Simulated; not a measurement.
# Angle-resolved view of monolayer PbBi2Te2S2, part 3 of 4

How far below the vacuum do the levels of monolayer PbBi2Te2S2 lie, and where along the normal do they sit? Spin–orbit coupling is left out of the bands unless a step names it.

DFT, PBEsol, plane-wave PAW, default files, scalar-relativistic (the session's first sound run).

So far, gap on the k-mesh (eV): step 2 (the crystal that the slab is cut from) 0.258.

## (4) Bands by layer (continued)

Window up to 5.4 eV. Shell moments, by row:

| element | shell | occupied states an atom | centre of occupied part (eV) | rms width of occupied part (eV) | centre up to the window's top (eV) | rms width up to the window's top (eV) |
| --- | --- | --- | --- | --- | --- | --- |
| Te | 5s | 1.884 | -9.519 | 2.196 | -8.871 | 3.504 |
| Te | 5p | 4.253 | -1.861 | 2.109 | -0.5178 | 2.843 |
| Bi | 6s | 1.964 | -9.328 | 3.274 | -9.158 | 3.55 |
| Bi | 6p | 2.524 | -3.796 | 3.094 | 0.04445 | 4.047 |
| Bi | 5d | 9.999 | -22.41 | 0.6554 | -22.41 | 0.7 |
| S | 3s | 1.818 | -11.02 | 2.557 | -9.913 | 4.438 |
| S | 3p | 4.654 | -2.495 | 2.199 | -1.191 | 3.294 |
| Pb | 6s | 1.937 | -6.6 | 3.026 | -6.342 | 3.362 |
| Pb | 6p | 1.609 | -4.568 | 4.005 | 1.305 | 4.503 |
| Pb | 5d | 9.997 | -16.1 | 0.7505 | -16.09 | 0.812 |

Table of broadened DOS, unweighted empty DOS by E, zero at the valence-band maximum; read off at these points:

| E (eV) | broadened DOS, unweighted empty DOS (states/eV/cell) |
| --- | --- |
| -0.93 | 0 |
| -0.63 | 0 |
| -0.43 | 0 |
| -0.13 | 3.0e-4 |
| -0.03 | 0.00118 |
| 0.17 | 0.0106 |
| 0.47 | 0.0701 |
| 0.67 | 0.101 |
| 0.97 | 0.183 |
| 1.27 | 0.964 |
| 1.47 | 1.54 |
| 1.77 | 1.80 |
| 2.07 | 3.64 |
| 2.37 | 5.71 |
| 2.57 | 6.72 |
| 2.67 | 6.98 |
| 2.87 | 6.66 |
| 3.17 | 5.07 |
| 3.37 | 4.41 |
| 3.67 | 4.93 |
| 3.97 | 5.37 |
| 4.27 | 6.04 |
| 4.37 | 6.29 |
| 4.47 | 6.19 |
| 4.77 | 4.26 |

The spectra weight each projected shell by its atomic cross section (Dirac–Hartree–Slater) and angular factor, for unpolarised light with the analyser at 90° from the beam. Broadening, on top of any smearing of the DOS itself: a Gaussian of 0.2 eV and a Lorentzian of 0.1 eV plus 0.03 times the binding energy (full widths), Fermi edge at 77 K. Each atom is damped by exp[−depth/(λ cos θ)], θ = 75° from the normal, λ from the universal curve. Curves are cut 10 eV under the photon energy, above any shell that the free atom's threshold puts out of reach, or at the lower edge of the window: 10.1 eV at 21.2 eV, 24.4 eV at 40.8 eV, 24.4 eV at 100 eV, 24.4 eV at 1486.7 eV and 24.4 eV at 5414.7 eV. Dipole terms alone, which is rough above 3 keV; no background, satellites or final-state effects.

Share of each shell in the spectrum's area (%), by photon energy:

| shell | 21.2 eV | 40.8 eV | 100 eV | 1486.7 eV | 5414.7 eV |
| --- | --- | --- | --- | --- | --- |
| Te 5s | 0.3 | 1.9 | 5.5 | 3.3 | 4.2 |
| Te 5p | 59.3 | 11.6 | 4.0 | 5.3 | 4.6 |
| Bi 6s | 2.0 | 0.2 | 0.5 | 1.8 | 3.4 |
| Bi 6p | 18.2 | 2.4 | 0.7 | 1.4 | 2.7 |
| Bi 5d | 0.0 | 74.9 | 78.0 | 60.1 | 56.8 |
| S 3s | 0.0 | 0.4 | 1.4 | 2.7 | 2.1 |
| S 3p | 17.6 | 0.5 | 3.6 | 1.5 | 0.3 |
| Pb 6p | 1.9 | 0.1 | 0.0 | 0.3 | 0.6 |
| Pb 5d | 0.0 | 8.0 | 6.1 | 22.9 | 23.8 |

Regions along c: top from 15.2 to 21.7 Å, middle from 10.3 to 15.2 Å.

States with weight above 0.08 nearest the zero at K of the zone, within the window kept, -7.6 to 5.0 eV (levels that the program groups as degenerate share a row):

| E (eV) | weight, total | weight, top | weight, middle |
| --- | --- | --- | --- |
| -3.44 | 2.00 | 0.65 | 0.70 |
| -2.74 | 1.00 | 0.37 | 0.26 |
| -1.81 | 2.00 | 0.61 | 0.77 |
| -1.38 | 1.00 | 0.37 | 0.27 |
| -0.61 | 2.00 | 0.55 | 0.90 |
| -0.18 | 1.00 | 0.21 | 0.57 |
| 2.53 | 2.00 | 0.66 | 0.68 |
| 3.32 | 1.00 | 0.33 | 0.35 |
| 3.69 | 2.00 | 0.65 | 0.71 |
| 3.91 | 1.00 | 0.33 | 0.33 |

States with weight above 0.08 nearest the zero at Γ of the zone, within the window kept, -7.6 to 5.0 eV (levels that the program groups as degenerate share a row):

| E (eV) | weight, total | weight, top | weight, middle |
| --- | --- | --- | --- |
| -1.75 | 2.00 | 0.19 | 1.62 |
| -1.41 | 1.00 | 0.21 | 0.57 |
| -1.06 | 1.00 | 0.31 | 0.37 |
| -0.69 | 1.00 | 0.34 | 0.32 |
| -0.53 | 2.00 | 0.91 | 0.18 |
| -0.45 | 2.00 | 0.90 | 0.19 |
| -0.27 | 1.00 | 0.29 | 0.41 |
| 0.65 | 1.00 | 0.27 | 0.45 |
| 1.72 | 1.00 | 0.32 | 0.36 |
| 1.83 | 2.00 | 0.65 | 0.71 |

States with weight above 0.08 nearest the zero at M of the zone, within the window kept, -7.6 to 5.0 eV (levels that the program groups as degenerate share a row):

| E (eV) | weight, total | weight, top | weight, middle |
| --- | --- | --- | --- |
| -2.68 | 1.00 | 0.26 | 0.47 |
| -2.40 | 1.00 | 0.31 | 0.39 |
| -2.06 | 1.00 | 0.33 | 0.33 |
| -1.40 | 1.00 | 0.34 | 0.32 |
| -1.32 | 1.00 | 0.38 | 0.23 |
| -0.86 | 1.00 | 0.30 | 0.39 |
| -0.82 | 1.00 | 0.30 | 0.40 |
| -0.29 | 1.00 | 0.26 | 0.49 |
| 1.59 | 1.00 | 0.29 | 0.41 |
| 2.66 | 1.00 | 0.33 | 0.34 |

The largest force component on a free atom is 0.103 eV/Å. The relaxation held a dispersion term that this run leaves out, so the two needn't agree; the term doesn't enter the levels.

## (5) With RPBE

This step: DFT, RPBE, plane-wave PAW, default files, scalar-relativistic.

The run is repeated with RPBE on the same cell, to see how much the levels hang on the functional.

input.yaml reads:

```yaml
crystal:
  lattice:
    - [4.2701000002, 0.0, 0.0]
    - [-2.1350500001, 3.6980150768, 0.0]
    - [0.0, 0.0, 25.4540012116]
  atoms:
    - { symbol: Te, position: [0.6666666667, 0.3333333333, 0.6968517443] }
    - { symbol: Bi, position: [0.0, 0.0, 0.6285625414] }
    - { symbol: S, position: [0.3333333333, 0.6666666667, 0.5629699189] }
    - { symbol: Pb, position: [0.6666666667, 0.3333333333, 0.5] }
    - { symbol: S, position: [0.0, 0.0, 0.4370300811] }
    - { symbol: Bi, position: [0.3333333333, 0.6666666667, 0.3714374586] }
    - { symbol: Te, position: [0.6666666667, 0.3333333333, 0.3031482557] }
kpoints:
  mp_grid: { grid: [6, 6, 1] }
scf:
  occupations: { method: fermi_dirac, width: 0.02 }
  n_extra_bands: 12
hamiltonian:
  xc: rpbe
  pseudopotentials: { kind: paw }
output:
  forces: true
  write_potential: true
  volumetric_format: []
  eigenstates:
    kpoints:
      - [0.33333333, 0.33333333, 0.0]
      - [0.31666667, 0.31666667, 0.0]
      - [0.3, 0.3, 0.0]
      - [0.28333333, 0.28333333, 0.0]
      - [0.26666667, 0.26666667, 0.0]
      - [0.25, 0.25, 0.0]
      # [... 40 more points ...]
      - [0.36666667, 0.26666667, 0.0]
      - [0.35, 0.3, 0.0]
    e_range: [-8.0, 6.0]
    unfold:
      supercell_matrix: [[1, 0, 0], [0, 1, 0], [0, 0, 1]]
      layers:
        axis: 3
        edges: [0.146002, 0.404234, 0.404334, 0.595666, 0.595766, 0.853997]
```

Launch:

```sh
$ dft run input.yaml --threads 4 --pin off --max-ram 8192MiB --backend cpu --events-out ev --progress --plain --runs-dir out
```

Numbers of over 12 decimals in the logs are rounded to 6 here.

The program printed:

```text
[...]
Crystal: 7 atoms, lattice volume = 401.941 Å³
Basis set: ecut = 420 eV, 7831 PW (Γ), exchange–correlation on 60×60×360 points (8 copies of the dense FFT grid, shifted against one another)
Bands: 56, of which v1, the nominal top of the filled ones, is band 44 counted from 1 (43 counted from 0)
Symmetry: 12 space group operations
[...]
k-points: 7 of 36
[...]
SCF iter   1: F=—  HF=-52537.077996 eV  |F-HF|=—  |Δ(HF+E_count)|=         —  Δρ=2.25e-3  dr2=1.81e-1  ethr=1.77e-3  ⟨swp⟩=9.1  Hψ=1953  notcnv=0  defer=4
[...]
SCF iter   9: F=-52537.067491 eV  HF=-52537.067491 eV  |F-HF|=8.64e-9  |Δ(HF+E_count)|=   8.64e-8  Δρ=9.64e-7  dr2=4.07e-9  ethr=1.14e-10  ⟨swp⟩=21.4  Hψ=3376  notcnv=0
SCF 1 converged in 9 iterations: F = -52537.067491 eV  dr2 = 4.07e-9
[...]
SCF converged after 9 iterations
Free energy (F): -52537.067491 eV
[...]
Internal energy: -52537.067491 eV  (E = F + TS)
E sigma→0 (E₀):  -52537.067491 eV
Fermi energy:    2.092560 eV
[...]
--- Forces (eV/Å), atoms counted from 1 ---
  atom   1  Te    -0.00000000     0.00000000     0.55297081
  atom   2  Bi     0.00000000     0.00000000     0.11171994
  atom   3  S      0.00000000     0.00000000     0.04248057
  atom   4  Pb     0.00000000    -0.00000000     0.00000000
  atom   5  S     -0.00000000    -0.00000000    -0.04248057
  atom   6  Bi    -0.00000000    -0.00000000    -0.11171994
  atom   7  Te     0.00000000    -0.00000000    -0.55297081
  max |Σ_I F_I| component: 5.78e-19 eV/Å
--- Band table (eV; the first three rows and the last of 7) ---
  k-point 0: bands = [... 40 lower, 1.1512, 1.2221, 1.2221, 1.4233, 2.4699, 3.4921, 3.5721, 3.5721, ... 8 higher]
  k-point 1: bands = [... 40 lower, 0.9680, 1.0936, 1.2818, 1.4956, 3.1850, 3.9056, 4.0033, 4.2762, ... 8 higher]
  k-point 2: bands = [... 40 lower, 0.6080, 0.7022, 0.9183, 1.6793, 3.3059, 4.2615, 4.4045, 4.8809, ... 8 higher]
  k-point 6: bands = [... 40 lower, 0.2953, 1.0673, 1.0673, 1.4708, 4.2953, 4.2953, 5.0710, 5.4157, ... 8 higher]
```

The job ended after 17 s (4 threads of AMD EPYC 7B13 (Zen 3), shared host; peak memory 1.2 GiB; 65 s of CPU time).

Numbers from this step:

```
free energy                                                         : -52537.0675 eV
Fermi energy                                                        : 2.093 eV
gap on the k-mesh                                                   : 0.7906 eV
ionisation potential, upper face                                    : 5.399 eV
upper vacuum level less the lowest empty level (Kohn–Sham affinity) : 4.626 eV
ionisation potential, lower face                                    : 5.399 eV
gap on the path                                                     : 0.7726 eV
```

A(k,E), total over k along the path and E. Zero: valence-band maximum.

Values in eV⁻¹, 12 rows by 16 columns, each cell a mean:
```
2.8 2.5 2.6 2.7 2.7 3.3 3.4 3.4 2.8 2.5 3.0 2.2 2.1 2.2 2.4 2.8
3.3 3.4 3.0 2.3 1.9 1.0 1.1 1.1 1.2 2.9 3.0 2.7 2.5 2.8 3.3 3.3
1.8 2.0 2.5 3.1 3.2 3.4 2.8 3.2 3.9 2.5 2.0 2.1 2.2 2.3 1.8 1.8
0.1 0.2 0.2 0.5 1.1 2.1 2.3 2.1 1.3 1.1 1.0 1.0 0.9 0.5 0.2 0.1
0.3 0.3 0.4 0.6 0.6 0.9 1.3 1.1 0.6 0.7 0.9 0.5 0.3 0.7 0.5 0.4
2.6 2.8 3.3 3.3 3.8 4.7 5.7 5.1 4.6 3.7 3.0 2.7 2.7 2.4 2.4 2.6
2.7 2.5 2.2 2.8 3.6 4.1 4.5 4.5 3.7 2.8 2.6 2.7 2.7 2.7 2.6 2.7
1.4 1.9 2.9 2.9 3.0 1.7 0.5 0.9 2.4 3.1 3.0 3.3 3.2 2.7 2.2 1.5
3.8 3.3 2.4 1.7 0.4 0.1 0.1 0.1 0.2 1.0 1.5 1.4 1.5 2.0 2.8 3.7
0.5 0.4 0.2 0.1 0.1 0.1 0.1 0.1 0.1 0.1 0.4 0.9 1.0 1.0 0.9 0.6
0.1 0.1 0.1 0.1 0.1 0.2 0.5 0.3 0.1 0.1 0.1 0.1 0.1 0.1 0.1 0.1
0.0 0.0 0.2 0.7 0.9 0.8 0.5 0.6 0.8 0.8 0.6 0.2 0.2 0.1 0.0 0.0
```
Columns: k along the path (Å⁻¹) from 0 to 2.32; rows upwards: E (eV) from -7.29 to 5.01.

Peaks of A(k,E) at the labelled points: for each region the eleven nearest the zero at most, each over 6 % of that point's highest, and the highest may be left out; weight and spread sum the levels within three half widths or 0.3 eV, so near peaks share levels. Peaks of the spectral function, the first 40 of 98 rows:

| point | weight on | E (eV) | A (1/eV) | weight near the peak | rms spread of levels (eV) |
| --- | --- | --- | --- | --- | --- |
| K | total | -4.07 | 7.818 | 3 | 0.06 |
| K | total | -3.41 | 6.714 | 2 | 0 |
| K | total | -2.71 | 3.481 | 1 | 0 |
| K | total | -1.79 | 6.695 | 2 | 0 |
| K | total | -1.39 | 3.736 | 1 | 0 |
| K | total | -0.61 | 6.674 | 2 | 0 |
| K | total | -0.21 | 3.634 | 1 | 0 |
| K | total | 2.61 | 6.521 | 2 | 0 |
| K | total | 3.39 | 3.941 | 1 | 0 |
| K | total | 3.73 | 7.241 | 3 | 0.111 |
| K | total | 3.95 | 4.493 | 3 | 0.111 |
| K | top | -4.07 | 1.718 | 0.622 | 0.056 |
| K | top | -3.41 | 2.136 | 0.645 | 0 |
| K | top | -2.71 | 1.27 | 0.372 | 0 |
| K | top | -1.79 | 2.071 | 0.616 | 0 |
| K | top | -1.39 | 1.34 | 0.369 | 0 |
| K | top | -0.61 | 1.84 | 0.553 | 0 |
| K | top | -0.21 | 0.805 | 0.213 | 0 |
| K | top | 2.61 | 2.176 | 0.669 | 0 |
| K | top | 3.39 | 1.277 | 0.326 | 0 |
| K | top | 3.73 | 2.35 | 0.99 | 0.111 |
| K | top | 3.95 | 1.472 | 0.99 | 0.111 |
| K | middle | -4.07 | 4.378 | 1.754 | 0.062 |
| K | middle | -3.41 | 2.438 | 0.71 | 0 |
| K | middle | -2.71 | 0.938 | 0.256 | 0 |
| K | middle | -1.79 | 2.55 | 0.767 | 0 |
| K | middle | -1.39 | 1.057 | 0.262 | 0 |
| K | middle | -0.61 | 2.992 | 0.893 | 0 |
| K | middle | -0.21 | 2.023 | 0.575 | 0 |
| K | middle | 2.61 | 2.166 | 0.661 | 0 |
| K | middle | 3.39 | 1.385 | 0.347 | 0 |
| K | middle | 3.73 | 2.536 | 1.017 | 0.109 |
| K | middle | 3.95 | 1.546 | 1.017 | 0.109 |
| Γ | total | -1.91 | 8.887 | 4 | 0.073 |
| Γ | total | -1.81 | 8.988 | 4 | 0.073 |
| Γ | total | -1.43 | 4.345 | 1 | 0 |
| Γ | total | -1.05 | 4.274 | 1 | 0 |
| Γ | total | -0.49 | 12.79 | 6 | 0.123 |
| Γ | total | 0.79 | 3.456 | 1 | 0 |
| Γ | total | 1.87 | 8.792 | 3 | 0.038 |

From the valence-band maximum. The planar mean, electrostatic potential by z:

| z (Å) | planar mean, electrostatic potential (eV) |
| --- | --- |
| 0.0 | 5.40 |
| 0.5 | 5.40 |
| 1.0 | 5.40 |
| 1.5 | 5.40 |
| 2.0 | 5.40 |
| 2.5 | 5.40 |
| 3.0 | 5.40 |
| 3.5 | 5.40 |
| 4.0 | 5.40 |
| 4.5 | 5.39 |
| 5.0 | 5.37 |
| 5.5 | 5.30 |
| 6.0 | 5.01 |
| 6.5 | 3.86 |
| 7.0 | 0.273 |
| 7.5 | 1.34 |
| 8.0 | 0.0647 |
| 8.5 | -3.25 |
| 9.0 | -7.50 |
| 9.5 | -11.0 |
| 10.0 | -5.46 |
| 10.5 | -1.72 |
| 11.0 | -2.88 |
| 11.5 | -2.63 |
| 12.0 | -3.19 |
| 12.5 | -6.04 |
| 13.0 | -5.96 |
| 13.5 | -2.88 |
| 14.0 | -2.75 |
| 14.5 | -2.85 |
| 15.0 | -1.61 |
| 15.5 | -6.21 |
| 16.0 | -11.1 |
| 16.5 | -6.84 |
| 17.0 | -3.10 |
| 17.5 | 0.497 |
| 18.0 | 1.08 |
| 18.5 | 0.511 |
| 19.0 | 4.03 |
| 19.5 | 5.06 |
| 20.0 | 5.31 |
| 20.5 | 5.38 |
| 21.0 | 5.39 |
| 21.5 | 5.40 |
| 22.0 | 5.40 |
| 22.5 | 5.40 |
| 23.0 | 5.40 |
| 23.5 | 5.40 |
| 24.0 | 5.40 |
| 24.5 | 5.40 |
| 25.0 | 5.40 |

Levels are drawn here with a half width of 0.1 eV, so heights of A(k,E) don't compare between steps with other widths.

Side by side:

| quantity | this run | base run | difference |
| --- | --- | --- | --- |
| ionisation potential, upper face (eV) | 5.3986 | 5.5192 | -0.121 |
| upper vacuum level less the lowest empty level (Kohn–Sham affinity) (eV) | 4.626 | 4.8892 | -0.263 |
| gap on the path (eV) | 0.77260 | 0.63 | 0.143 |
| gap on the k-mesh (eV) | 0.79062 | 0.65412 | 0.137 |

One result that differs is the gap on the path, 0.773 eV against 0.63 eV.

(Continued in part 4 of 4.)

[Logs are printed without paths, hosts, clocks, repeated set-up lines and the standing remarks that a program may print on its own settings, such as how far it seeks lower states.]

[Hosts, paths, dates, database ids (printed as entryN), source tags and the programs' standing remarks are cut or masked in the printed files.]

[Maps of the electrostatic potential energy from the program leave out the sawtooth potential of an applied field or a dipole correction, so their vacuum need not be flat; work functions include it.]
